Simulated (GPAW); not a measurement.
# A GW run on SrAlGeH (P3m1) in GPAW, with inputs changed

Aim: change inputs of a GW run on SrAlGeH (P3m1) and see what moves.

Main program and level: GPAW 26.7.0; LDA and many-body steps on it, plane waves.

Most raw output is cut from this account.

## 1. Set-up

Symmetry: P3m1, No. 156, trigonal system. Conventional cell: a = 4.266 Å, b = 4.266 Å, c = 4.967 Å, α = 90.00°, β = 90.00°, γ = 120.00°. Nearest to Sr lie 3 H at 2.51 Å. Al has 1 H at 1.75 Å and 3 Ge at 2.52 Å nearest. Nearest to Ge lie 3 Al at 2.52 Å. Nearest to H lie 1 Al at 1.75 Å and 3 Sr at 2.51 Å. Farther neighbours are not listed.

Structure file:

```cif
data_structure
_symmetry_space_group_name_H-M 'P 1'
_symmetry_Int_Tables_number 1
_cell_length_a 4.2658
_cell_length_b 4.2658
_cell_length_c 4.9673
_cell_angle_alpha 90.000
_cell_angle_beta 90.000
_cell_angle_gamma 120.000
_cell_volume 78.28
loop_
_atom_site_label
_atom_site_type_symbol
_atom_site_fract_x
_atom_site_fract_y
_atom_site_fract_z
_atom_site_occupancy
Sr1 Sr 0.33333 0.66667 0.00460 1
Al2 Al 0.00000 0.00000 0.45805 1
Ge3 Ge 0.66667 0.33333 0.56130 1
H4 H 0.00000 0.00000 0.10525 1
```

The cell and positions are those that the Materials Project relaxed with its own functionals (PBE, PBE+U or r2SCAN), kept fixed.

## 2. Base

This step: GPAW 26.7.0; G0W0 on LDA, plane waves, PAW.

Now the one-shot GW correction: screening in the RPA, then the self-energy of the levels asked for.

The input, run.py:

```python
import json
import numpy as np
from gpaw.mpi import world
from gpaw.response.g0w0 import G0W0

gw = G0W0('full.gpw',
    filename='gw',
    kpts=[0, 1, 2],
    bands=(7, 11),
    ecut=39,
    nbands=43,
    integrate_gamma='WS',
    ppa=True)
gw.calculate()
res = {mode: {k: v for k, v in r.items() if k != 'sigma_eskwn'}
       for mode, r in gw.all_results.items()}

if world.rank == 0:
    with open('result.json', 'w') as f:
        json.dump(res, f, default=lambda x: x.tolist())
```

The run is started by

```bash
> mpirun -n 4 gpaw python run.py
```

The job ended after 11 s (4 MPI ranks of Arm Neoverse V1, shared host; peak memory 1.3 GiB).

This step gave:

```
G0W0 gap on the points computed              : 1.426 eV
least direct G0W0 gap on the computed points : 2.132 eV
Z at the valence top                         : 0.7871
Z at the conduction bottom                   : 0.7895
starting gap on the mesh                     : 1.011 eV
k of the valence top                         : 0, 0, 0.5
k of the conduction bottom                   : 0.3333, 0, 0
```

The gap on the mesh goes from 1.01 eV to 1.43 eV, a correction of +0.41 eV.

## 3. Low response cutoff

run.py, as its differences from that of step 2:

```diff
@@ -9,4 +9,4 @@
     bands=(7, 11),
-    ecut=39,
-    nbands=43,
+    ecut=10,
+    nbands=66,
     integrate_gamma='WS',
```

The run is started by

```bash
> mpirun -n 4 gpaw python run.py
```

Run time: 11 s. Hardware: 4 MPI ranks; peak memory 1.3 GiB; 43 s of CPU time.

Numbers from this step:

* G0W0 gap on the points computed: 1.508 eV
* least direct G0W0 gap on the computed points: 2.230 eV
* Z at the valence top: 0.8141
* Z at the conduction bottom: 0.8131
* starting gap on the mesh: 1.011 eV
* k of the valence top: 0, 0, 0.5
* k of the conduction bottom: 0.3333, 0, 0

## 4. More bands than the file holds

run.py, as its differences from that of step 3:

```diff
@@ -9,4 +9,4 @@
     bands=(7, 11),
-    ecut=10,
-    nbands=66,
+    ecut=52,
+    nbands=819,
     integrate_gamma='WS',
```

The run is started by

```bash
> mpirun -n 4 gpaw python run.py
```

Elapsed: 13 s, on 4 MPI ranks; peak memory 1.1 GiB.

The run stopped with an error after 13 s.

The program's words: AssertionError: Increase GS-nbands or decrease chi0-nbands!

The fault put into this input: more bands than the file holds.

## 5. Side by side

Times are wall times on 4 MPI ranks of Arm Neoverse V1, shared host, good to a factor of about two.

```tsv
run	mesh	bands	screening cutoff (eV)	DFT gap (eV)	gap on the mesh (eV)	direct (eV)	time
base	3×3×2	43	39	1.011	1.426	2.132	11 s
low response cutoff	3×3×2	66	10	1.011	1.508	2.230	11 s
```

## 6. Outcome

- base: 1.426 eV
- low response cutoff: 1.508 eV
- known limits: not at the basis limit; no spin-orbit coupling; coarse k mesh

Low response cutoff: +0.082 eV against base (keys changed: ecut_chi and nbands; the shift is their joint effect). Bands and cutoff are finite, so the gap is not at the basis limit. The miss can reach some tenths of an eV and take either sign; the mesh is an error of its own. These stock PAW sets were not made for GW; the filled d or f shell of Ge lies in the frozen core, which bears on start and correction. In the G0W0 runs levels were corrected at 3 k points alone, so a gap called «on the mesh» is the least over those, and an edge elsewhere would be missed. A denser mesh or path gives a starting gap of 0.63 eV: the GW mesh misses a band edge, so its gaps are not the fundamental one. The 3×3×2 mesh is coarse for this cell, which bears on the long-range parts of exchange and screening. The many-body steps are scalar-relativistic: spin-orbit coupling is not in them.

[Paths, hosts, dates, memory and timing lines, banners, echoed tables and standing remarks are left out of the program output.]

[Logs are printed without paths, hosts, clocks, repeated set-up lines and the standing remarks that a program may print on its own settings, such as how far it seeks lower states.]

[Runs of the session that timed out or met a known fault of the program may be left out.]

[Hosts, paths, dates, database ids (printed as entryN), source tags and the programs' standing remarks are cut or masked in the printed files.]
